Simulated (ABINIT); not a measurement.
# A GW chain in ABINIT: BeSe (F-43m), part 2 of 2

How does a plane-wave GW calculation on BeSe (F-43m) run from the first input to the gap?

ABINIT 10.8.3; PBE and many-body steps on it, plane waves. Known limits of the many-body steps: not at the basis limit; screening head approximate; coarse k mesh.

So far. Step 2 (Ground state): The gap is indirect, with the least direct gap 2.17 eV higher. Step 3 (Bands along the symmetry lines): The gap is 2.388 eV, as in the run before at this level.

The database entry behind the starting cell differs from later determinations by our own check (about 1.3 % short), so it need not match the best structure at ambient conditions.

### 4. Empty states on the mesh, 4×4×4 mesh, 78 bands

Level of this step: DFT, PBE with spin-orbit coupling, plane waves, norm-conserving pseudopotentials (ABINIT).

The sums over transitions need many empty states on a uniform mesh; this step solves for them.

run.abi

```
acell 3*1.0 Angstrom
rprim 
  -0.000000000000 2.535000000000 2.535000000000
  2.535000000000 0.000000000000 2.535000000000
  2.535000000000 2.535000000000 -0.000000000000
ntypat 2
znucl 4 34
natom 2
typat 1 2
xred 
  0.000000000000 0.000000000000 0.000000000000
  0.250000000000 0.250000000000 0.250000000000
pp_dirpath "pseudos"
pseudos "Be.upf, Se.upf"
ecut 49
nspinor 2
ngkpt 4 4 4
nshiftk 1
shiftk 0 0 0
kptopt 1
chksymbreak 0
iscf -2
irdden 1
istwfk *1
nband 78
nbdbuf 6
tolwfr 1e-09
nstep 60
prtvol 0
indata_prefix "in"
outdata_prefix "out"
tmpdata_prefix "tmp"
```

Command:

```
OMP_NUM_THREADS=1 mpirun -n 4 abinit run.abi > log
```

Numbers of over 12 decimals in the logs are rounded to 6 here.

What it wrote:

```text
.Version 10.8.3 of ABINIT. v10.8.2 released Aug 2026.

 Symmetries : space group F-4 3 m (#216); Bravais cF (face-center cubic)
[... echo of the input left out ...]
== DATASET  1 ==================================================================
-   mpi_nproc: 4, omp_nthreads: 1 (-1 if OMP is not activated)

--- !DatasetInfo
iteration_state: {dtset: 1, }
dimensions: {natom: 2, nkpt: 8, mband: 78, nsppol: 1, nspinor: 2, nspden: 1, mpw: 3647, }
cutoff_energies: {ecut:  49.0, pawecutdg:  -1.0, }
electrons: {nelect:   2.80000000E+01, charge:   0.00000000E+00, occopt:   1.00000000E+00, tsmear:   1.00000000E-02, }

 Real(R)+Recip(G) space primitive vectors, cartesian coordinates (Bohr,Bohr^-1):
 R(1)=  0.0000000  4.7904557  4.7904557  G(1)= -0.1043742  0.1043742  0.1043742
 R(2)=  4.7904557  0.0000000  4.7904557  G(2)=  0.1043742 -0.1043742  0.1043742
 R(3)=  4.7904557  4.7904557  0.0000000  G(3)=  0.1043742  0.1043742 -0.1043742
 Unit cell volume ucvol=  2.1986722E+02 bohr^3
 Angles (23,13,12)=  6.00000000E+01  6.00000000E+01  6.00000000E+01 degrees

 getcut: wavevector=  0.0000  0.0000  0.0000  ngfft=  45  45  45
         ecut(hartree)=     49.000   => boxcut(ratio)=   2.06109

--- Pseudopotential description ------------------------------------------------
- Be Generated using ONCVPSP code by D. R. Hamann
-  4.00000   4.00000  180506                  znucl, zion, pspdat
12 -101130 1 -1 1358                          pspcod,pspxc,lmax,lloc,mmax
     nproj     2     2     0     0
     spin-orbit psp
        nprojso     3     0     0
  pspatm : epsatm=    2.91773363
         --- l  ekb(1:nproj) -->
             0   -8.382669   -2.922455
             1   -3.167448   -0.761539
  spin-orbit 1    0.002504   -0.000746    0.000303
 pspatm: atomic psp has been read  and splines computed

- Se Generated using ONCVPSP code by D. R. Hamann
- 34.00000  24.00000  180506                  znucl, zion, pspdat
12 -101130 2 -1 1214                          pspcod,pspxc,lmax,lloc,mmax
     nproj     2     2     2     0
     spin-orbit psp
        nprojso     4     3     0
  pspatm : epsatm=   25.40007005
         --- l  ekb(1:nproj) -->
             0   -2.824384    3.559754
[...]
spin-orbit 1    0.229742    0.110085   -0.000668   -0.000080
  spin-orbit 2    0.019957    0.015212   -0.000061
 pspatm: atomic psp has been read  and splines computed

--------------------------------------------------------------------------------

================================================================================
 prteigrs : about to open file out_EIG
 Non-SCF case, kpt    1 (  0.00000  0.00000  0.00000), residuals and eigenvalues=
  8.19E-10  3.56E-10  2.47E-10  3.63E-10  3.15E-10  4.14E-10  2.41E-10  3.05E-10
  1.34E-10  3.38E-10  4.26E-10  9.59E-10  3.60E-10  5.73E-10  2.89E-10  4.53E-10
  4.04E-10  9.99E-10  5.85E-10  8.70E-10  1.98E-10  3.69E-10  9.55E-10  4.29E-10
[...]
5.53E-05  4.62E-04  3.23E-05  1.79E-04  9.38E-06  8.76E-05
 -7.4184E+00 -7.4184E+00 -5.3412E+00 -5.3412E+00 -5.1254E+00 -5.1254E+00
 -5.1254E+00 -5.1254E+00 -3.4692E+00 -3.4692E+00 -1.5483E+00 -1.5483E+00
[...]
1.8431E+00  1.8437E+00  1.8726E+00  1.8770E+00  1.8806E+00  1.8806E+00
 prteigrs : prtvol=0 or 1, do not print more k-points.

--- !ResultsGS
iteration_state: {dtset: 1, }
comment   : Summary of ground state results
lattice_vectors:
- [ -0.0000000,   4.7904557,   4.7904557, ]
- [  4.7904557,   0.0000000,   4.7904557, ]
- [  4.7904557,   4.7904557,  -0.0000000, ]
lattice_lengths: [   6.77473,    6.77473,    6.77473, ]
lattice_angles: [ 60.000,  60.000,  60.000, ] # degrees, (23, 13, 12)
lattice_volume:   2.1986722E+02
convergence: {deltae:  0.000E+00, res2:  0.000E+00, residm:  9.994E-10, diffor:  0.000E+00, }
etotal    :  -3.52409929E+02
entropy   :   0.00000000E+00
fermie    :   1.95314638E-01
cartesian_stress_tensor: null
pressure_GPa: null
xred      :
- [  0.0000E+00,   0.0000E+00,   0.0000E+00, Be]
- [  2.5000E-01,   2.5000E-01,   2.5000E-01, Se]
cartesian_forces: null
force_length_stats: {min: null, max: null, mean: null, }

 Integrated electronic density in atomic spheres:
 ------------------------------------------------
 Atom  Sphere_radius  Integrated_density
[...]
================================================================================

 ----iterations are completed or convergence reached----

 Mean square residual over all n,k,spin=   44.822E-11; max=  99.939E-11
 reduced coordinates (array xred) for    2 atoms
       0.000000000000      0.000000000000      0.000000000000
       0.250000000000      0.250000000000      0.250000000000

 cartesian coordinates (angstrom) at end:
    1      0.000000     0.000000     0.000000
    2      1.267500     1.267500     1.267500
 length scales=  1.889726125908  1.889726125908  1.889726125908 bohr
              =  1.000000000000  1.000000000000  1.000000000000 angstroms
 prteigrs : about to open file out_EIG
 Eigenvalues (hartree) for nkpt=   8  k points:
 kpt#   1, nband= 78, wtk=  0.01563, kpt=  0.0000  0.0000  0.0000 (reduced coord)
[...]
1.41299    1.41299    1.41371    1.41371    1.41371    1.41371    1.47420    1.47420
   1.47420    1.47420    1.47420    1.47420    1.47760    1.47760    1.47760    1.47760
   1.84315    1.84371    1.87264    1.87698    1.88058    1.88061
 prteigrs : prtvol=0 or 1, do not print more k-points.

== END DATASET(S) ==============================================================
================================================================================

 -outvars: echo values of variables after computation  --------
            nband          78
             nkpt           8
          spgroup         216
 [... the other variables as echoed above ...]

 Calculation completed.
```

It took 31 s on 4 MPI ranks of Arm Neoverse V1, shared host; peak memory 0.35 GiB.

Numbers from this step:

```
gap                                                           : 2.388 eV
k of the valence top                                          : 0, 0, 0
k of the conduction bottom                                    : 0.5, 0.5, 0
least direct gap                                              : 4.555 eV
k points computed                                             : 8
lowest point of the top converged band, above the valence top : 34.56 eV
```

On this mesh the gap is 2.388 eV.

### 5. Screening, 4×4×4 mesh, 72 bands, screening to 98 eV

The RPA dielectric matrix is built and inverted for each q.

This step: RPA screening on PBE with spin-orbit coupling, plane waves, norm-conserving pseudopotentials.

Changes to run.abi since step 4:

```diff
@@ -21,10 +21,11 @@
 chksymbreak 0
-iscf -2
-irdden 1
 istwfk *1
-nband 78
-nbdbuf 6
-tolwfr 1e-09
-nstep 60
-prtvol 0
+occopt 1
+irdwfk 1
+optdriver 3
+nband 72
+ecuteps 3.6
+inclvkb 0
+awtr 1
+symchi 1
 indata_prefix "in"
```

What it wrote:

```text
.Version 10.8.3 of ABINIT. v10.8.2 released Aug 2026.

 Symmetries : space group F-4 3 m (#216); Bravais cF (face-center cubic)
[... echo of the input left out ...]
== DATASET  1 ==================================================================
-   mpi_nproc: 4, omp_nthreads: 1 (-1 if OMP is not activated)

--- !DatasetInfo
iteration_state: {dtset: 1, }
dimensions: {natom: 2, nkpt: 8, mband: 72, nsppol: 1, nspinor: 2, nspden: 1, mpw: 3647, }
cutoff_energies: {ecut:  49.0, pawecutdg:  -1.0, }
electrons: {nelect:   2.80000000E+01, charge:   0.00000000E+00, occopt:   1.00000000E+00, tsmear:   1.00000000E-02, }

 SCREENING: Calculation of the susceptibility and dielectric matrices

 Based on a program developped by R.W. Godby, V. Olevano, G. Onida, and L. Reining.
 Incorporated in ABINIT by V. Olevano, G.-M. Rignanese, and M. Torrent.
.Using double precision arithmetic ; gwpc =  8

[... cell and pseudopotentials left out ...]
--------------------------------------------------------------------------------

 ==== K-mesh for the wavefunctions ====
 Number of points in the irreducible wedge :     8
[... list of points left out ...]
 Together with 24 symmetry operations and time-reversal symmetry
 yields    64 points in the full Brillouin Zone.

 ==== Q-mesh for the screening function ====
 Number of points in the irreducible wedge :     8
[... list of points left out ...]
 Together with 24 symmetry operations and time-reversal symmetry
 yields    64 points in the full Brillouin Zone.

 setmesh: FFT mesh size selected  =    27x   27x   27
          total number of points  =        19683

 vcoul_init : cutoff-mode = AUXILIARY_FUNCTION
 q-points for optical limit:   1
     1)      0.000010    0.000020    0.000030

- screening: taking advantage of time-reversal symmetry
- Maximum band index for partially occupied states nbvw = 28
- Remaining bands to be divided among processors   nbcw = 44
- Number of bands treated by each node ~11

 Number of electrons calculated from density =   28.0000; Expected =   28.0000
 average of density, n =  0.127350
 r_s =    1.2330
 omega_plasma =   34.4234 [eV]

 calculating chi0 at frequencies [eV] :
  1    0.000000E+00    0.000000E+00
  2    0.000000E+00    3.442345E+01

--------------------------------------------------------------------------------
  q-point number  1        q = ( 0.000000, 0.000000, 0.000000) [r.l.u.]
--------------------------------------------------------------------------------
[... chi0 elements left out ...]
 For q-point:  0.000010 0.000020 0.000030
  dielectric constant =   7.8835
  dielectric constant without local fields =   9.0918

  Average fulfillment of the sum rule on Im[epsilon] for q-point    1 :     22.28  [%]
[... wings left out ...]
  q-point number  2        q = ( 0.250000, 0.000000, 0.000000) [r.l.u.]
--------------------------------------------------------------------------------
[... chi0 elements left out ...]
  Average fulfillment of the sum rule on Im[epsilon] for q-point    2 :     31.13  [%]

 [... 6 further q-points ...]
```

The job ended after 45 s (4 MPI ranks; peak memory 1.2 GiB; 3 min of CPU time).

Numbers from this step:

* ε∞ with local fields, on this mesh, along the program's q direction: 7.883
* the same without local fields: 9.092
* plasma frequency: 34.42 eV
* plane waves in the screening matrix: 65

Local fields lower ε∞ by 13 %. On a Γ-centred mesh this coarse the value itself is usually too large, while a short band sum pulls it down.

### 6. Self-energy, 4×4×4 mesh, 72 bands, screening to 98 eV

The self-energy is evaluated for the states that the input lists, and the levels follow from it, in one-shot runs by the linearised quasiparticle equation.

This step: G0W0 on PBE with spin-orbit coupling, plane waves, norm-conserving pseudopotentials.

Changes to run.abi since step 5:

```diff
@@ -24,8 +24,17 @@
 irdwfk 1
-optdriver 3
+optdriver 4
 nband 72
+gwcalctyp 0
+ecutsigx 49
+symsigma 0
+nkptgw 2
+kptgw 
+  0.0000000000 0.0000000000 0.0000000000
+  0.5000000000 0.5000000000 0.0000000000
+bdgw 
+  25 32
+  25 32
 ecuteps 3.6
-inclvkb 0
-awtr 1
-symchi 1
+irdscr 1
+ppmodel 1
 indata_prefix "in"
```

What it wrote:

```text
.Version 10.8.3 of ABINIT. v10.8.2 released Aug 2026.

 Symmetries : space group F-4 3 m (#216); Bravais cF (face-center cubic)
[... echo of the input left out ...]
== DATASET  1 ==================================================================
-   mpi_nproc: 4, omp_nthreads: 1 (-1 if OMP is not activated)

--- !DatasetInfo
iteration_state: {dtset: 1, }
dimensions: {natom: 2, nkpt: 8, mband: 72, nsppol: 1, nspinor: 2, nspden: 1, mpw: 3647, }
cutoff_energies: {ecut:  49.0, pawecutdg:  -1.0, }
electrons: {nelect:   2.80000000E+01, charge:   0.00000000E+00, occopt:   1.00000000E+00, tsmear:   1.00000000E-02, }

 SIGMA: Calculation of the GW corrections

 Based on a program developped by R.W. Godby, V. Olevano, G. Onida, and L. Reining.
 Incorporated in ABINIT by V. Olevano, G.-M. Rignanese, and M. Torrent.
.Using double precision arithmetic ; gwpc =  8

[... cell and pseudopotentials left out ...]
--------------------------------------------------------------------------------

 ==== K-mesh for the wavefunctions ====
 Number of points in the irreducible wedge :     8
[... list of points left out ...]
 Together with 24 symmetry operations and time-reversal symmetry
 yields    64 points in the full Brillouin Zone.

 ==== Q-mesh for screening function ====
 Number of points in the irreducible wedge :     8
[... list of points left out ...]
 Together with 24 symmetry operations and time-reversal symmetry
 yields    64 points in the full Brillouin Zone.

 vcoul_init : cutoff-mode = AUXILIARY_FUNCTION
 q-points for optical limit:   1
     1)      0.000010    0.000020    0.000030
 setmesh: FFT mesh size selected  =    45x   45x   45
          total number of points  =        91125

 Number of electrons calculated from density =   28.0000; Expected =   28.0000
 average of density, n =  0.127350
 r_s =    1.2330
 omega_plasma =   34.4234 [eV]

 === KS Band Gaps ===
  >>>> For spin  1
   Minimum direct gap =   4.5549 [eV], located at k-point      :   0.0000  0.0000  0.0000
   Fundamental gap    =   2.3877 [eV], Top of valence bands at :   0.0000  0.0000  0.0000
                                       Bottom of conduction at :   0.5000  0.5000  0.0000
 SIGMA fundamental parameters:
 PLASMON POLE MODEL  1
 number of plane-waves for SigmaX                 3647
 number of plane-waves for SigmaC and W             65
 number of plane-waves for wavefunctions          3647
 number of bands                                    72
 number of independent spin polarizations            1
 number of spinorial components                      2
 number of k-points in IBZ                           8
 number of q-points in IBZ                           8
 number of symmetry operations                      24
 number of k-points in BZ                           64
 number of q-points in BZ                           64
 number of frequencies for dSigma/dE                 9
 frequency step for dSigma/dE [eV]                0.25
 number of omega for Sigma on real axis              0
 max omega for Sigma on real axis  [eV]           0.00
 zcut for avoiding poles [eV]                     0.10

 EPSILON^-1 parameters (SCR file):
 dimension of the eps^-1 matrix on file             65
 dimension of the eps^-1 matrix used                65
 number of plane-waves for wavefunctions          3647
 number of bands                                    72
 number of q-points in IBZ                           8
 number of frequencies                               2
 number of real frequencies                          1
 number of imag frequencies                          1

 matrix elements of self-energy operator (all in [eV])

 Perturbative Calculation

--- !SelfEnergy_ee
iteration_state: {dtset: 1, }
kpoint     : [   0.000,    0.000,    0.000, ]
spin       : 1
KS_gap     :    4.555
QP_gap     :    5.616
Delta_QP_KS:    1.061
data: !SigmaeeData |
     Band     E0 <VxcDFT>   SigX SigC(E0)      Z dSigC/dE  Sig(E)    E-E0       E
       25   5.315 -14.857 -17.251   2.138   0.819  -0.221 -15.067  -0.210   5.104
       26   5.315 -14.857 -17.251   2.137   0.819  -0.221 -15.067  -0.210   5.105
       27   5.315 -14.857 -17.253   2.138   0.819  -0.221 -15.068  -0.211   5.103
       28   5.315 -14.857 -17.254   2.139   0.819  -0.221 -15.068  -0.212   5.103
       29   9.870 -12.622  -7.713  -3.880   0.826  -0.211 -11.772   0.849  10.719
       30   9.870 -12.622  -7.713  -3.880   0.826  -0.211 -11.772   0.849  10.719
       31  10.172 -11.069  -5.994  -3.798   0.823  -0.214 -10.017   1.052  11.224
       32  10.172 -11.069  -5.995  -3.797   0.823  -0.214 -10.017   1.052  11.224

--- !SelfEnergy_ee
iteration_state: {dtset: 1, }
kpoint     : [   0.500,    0.500,    0.000, ]
spin       : 1
KS_gap     :    5.249
QP_gap     :    6.338
Delta_QP_KS:    1.089
data: !SigmaeeData |
     Band     E0 <VxcDFT>   SigX SigC(E0)      Z dSigC/dE  Sig(E)    E-E0       E
       25   2.260 -13.248 -16.656   2.741   0.803  -0.246 -13.783  -0.535   1.724
       26   2.260 -13.248 -16.657   2.742   0.803  -0.246 -13.784  -0.535   1.724
       27   2.453 -13.140 -16.501   2.671   0.804  -0.244 -13.695  -0.555   1.898
       28   2.453 -13.140 -16.501   2.671   0.804  -0.244 -13.695  -0.555   1.898
       29   7.702  -9.562  -5.428  -3.494   0.834  -0.199  -9.029   0.533   8.236
       30   7.702  -9.562  -5.428  -3.494   0.834  -0.199  -9.029   0.534   8.236
       31   9.361 -10.470  -5.938  -3.600   0.828  -0.207  -9.698   0.772  10.133
       32   9.361 -10.470  -5.937  -3.601   0.828  -0.207  -9.698   0.772  10.133

== END DATASET(S) ==============================================================
================================================================================

 -outvars: echo values of variables after computation  --------
           etotal      0.0000000000E+00
            nband          72
             nkpt           8
          spgroup         216
 [... the other variables as echoed above ...]

 Calculation completed.
```

It took 51 s on 4 MPI ranks; peak memory 1.4 GiB.

Numbers from this step:

- G0W0 gap on the points computed: 3.131 eV
- starting gap on the mesh: 2.388 eV
- k of the valence top: 0, 0, 0
- k of the conduction bottom: 0.5, 0.5, 0
- Z at the valence top: 0.819
- Z at the conduction bottom: 0.834
- least direct G0W0 gap on the computed points: 5.614 eV

The gap on the mesh goes from 2.39 eV to 3.13 eV, a correction of +0.74 eV.

Limits: finite bands, cutoff and mesh; screening head approximate; coarse k mesh. v1 is the top filled band, c1 the lowest empty one. Levels before and after the correction, in eV, zero at the valence-band top of each column:

```
           conduction bottom  valence top
Kohn-Sham               2.39         0.00
     G0W0               3.13         0.00
```

|  | level | energy (eV) |
| --- | --- | --- |
| Kohn-Sham | Γ v3-v1 | 0.000 |
| Kohn-Sham | Γ c1-c2 | 4.555 |
| Kohn-Sham | Γ c3 | 4.857 |
| Kohn-Sham | (0.5 0.5 0) v3 | -3.055 |
| Kohn-Sham | (0.5 0.5 0) v2-v1 | -2.861 |
| Kohn-Sham | (0.5 0.5 0) c1-c2 | 2.388 |
| Kohn-Sham | (0.5 0.5 0) c3 | 4.047 |
| G0W0 | Γ v3-v1 | 0.000 |
| G0W0 | Γ c1-c2 | 5.614 |
| G0W0 | Γ c3 | 6.119 |
| G0W0 | (0.5 0.5 0) v3 | -3.381 |
| G0W0 | (0.5 0.5 0) v2-v1 | -3.207 |
| G0W0 | (0.5 0.5 0) c1-c2 | 3.131 |
| G0W0 | (0.5 0.5 0) c3 | 5.028 |

### 7. Where the time went

Times are wall times on 4 MPI ranks of Arm Neoverse V1, shared host, good to a factor of about two.

```
                          step  time  share  memory (GiB)
                  ground state  57 s   25 %          0.38
bands along the symmetry lines  50 s   21 %           0.4
      empty states on the mesh  31 s   13 %          0.35
                     screening  45 s   19 %           1.2
                   self-energy  51 s   22 %           1.4
```

### 8. Results

| Item | Value |
| --- | --- |
| PBE gap | 2.39 eV, indirect |
| G0W0 gap on the mesh | 3.13 eV |
| GW settings | 4×4×4 mesh, 72 bands, screening to 98 eV, Godby-Needs plasmon pole |
| known limits | not at the basis limit; screening head approximate; coarse k mesh |

**Reading.** G0W0 moves the gap on the mesh from 2.39 eV to 3.13 eV (+0.74 eV), with Z of 0.82 and 0.83 at the edges. Local fields lower the RPA ε∞ on this mesh from 9.09 to 7.88; a Γ-centred mesh this coarse tends to raise both, most where the direct gap is narrow, while a short band sum lowers them. Only 2 of the mesh's irreducible points were corrected, so a valley elsewhere could overtake. Bands and cutoff are finite, so the gap is not at the basis limit. The miss can reach some tenths of an eV and take either sign; the mesh is an error of its own. In the G0W0 run levels were corrected at 2 k points alone, so a gap called «on the mesh» is the least over those, and an edge elsewhere would be missed. The 4×4×4 mesh is coarse for this cell, which bears on the long-range parts of exchange and screening. The long-wavelength limit of the screening leaves out the non-local commutator, which shifts ε∞.

[Paths, hosts, dates, memory and timing lines, banners, echoed tables and standing remarks are left out of the program output.]

[Logs are printed without paths, hosts, clocks, repeated set-up lines and the standing remarks that a program may print on its own settings, such as how far it seeks lower states.]

[Runs of the session that timed out or met a known fault of the program may be left out.]

[Hosts, paths, dates, database ids (printed as entryN), source tags and the programs' standing remarks are cut or masked in the printed files.]

[G0W0 gaps are taken among the corrected bands and points alone; a level outside them can change the order at an edge.]

[Where the unnamed code stands beside ABINIT at settings called matched, ABINIT's density can come from a denser mesh and the files from another edition; pairs whose starting gaps differed by over 0.03 eV were left out, so agreement reads better than it is.]
